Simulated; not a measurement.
# GaAs (F-43m): least direct gap against volume

The cell of GaAs (F-43m) is scaled evenly and the response computed anew at each volume, on one mesh.

It takes space group F-43m (No. 216, cubic). The conventional cell has a = 5.654 Å, b = 5.654 Å, c = 5.654 Å, α = 90.00°, β = 90.00°, γ = 90.00°. Around As on site c lie 4 Ga at 2.45 Å. Around Ga on site a lie 4 As at 2.45 Å.

Method: PBE, independent particles, k-mesh 8×8×8 with interpolation inside its cells, Gaussian parameter 0.1 eV.

Launch of the response step: `dft run input.yaml --threads 4 --pin off --max-ram 8192MiB --backend cpu --events-out ev --progress --plain --runs-dir out`. The series took 58 s in all, on 4 threads of Arm Neoverse V1 (shared host).

```
V/V₀  V (Å³, primitive cell)  least direct gap (eV)
0.94                   42.47                  0.989
0.96                   43.37                  0.826
0.98                   44.28                  0.668
1.00                   45.18                  0.515
1.02                   46.08                  0.367
1.04                   46.99                  0.225
1.06                   47.89                      ?
```

For small changes the quantity should be close to linear in ln V.

Working, on the rows shown:

| x = ln(V/V₀) | y = least direct gap |
| --- | --- |
| -0.0618754 | 0.989 |
| -0.040822 | 0.826 |
| -0.0202027 | 0.668 |
| 0 | 0.515 |
| 0.0198026 | 0.367 |
| 0.0392207 | 0.225 |

Means: x̄ = -0.010646, ȳ = 0.59833. Σ(x − x̄)(y − ȳ) = -0.0541, Σ(x − x̄)² = 0.007154. Slope = -0.0541 / 0.007154 = -7.562; intercept = ȳ − slope · x̄ = 0.51782. The line misses the rows shown by at most 0.0038 eV.

Q: What does the fit predict for the withheld row, and how well does it do?

A: At x = 0.058269 the line gives y = 0.077175 eV. The run gave 0.087 eV, so the extrapolation is off by 0.0098 eV, 1.1 % of the range in the table.

Between the rows on either side of x = 0 the slope is (0.367 − 0.668) / (0.019803 − (-0.020203)) = -7.524. That is a volume deformation potential of -7.5 eV: the least direct gap on this mesh widens by 75 meV for each per cent of compression. PBE gaps are as a rule too small. Spin-orbit coupling is left out.

[Logs are printed without paths, hosts, clocks, repeated set-up lines and the standing remarks that a program may print on its own settings, such as how far it seeks lower states.]
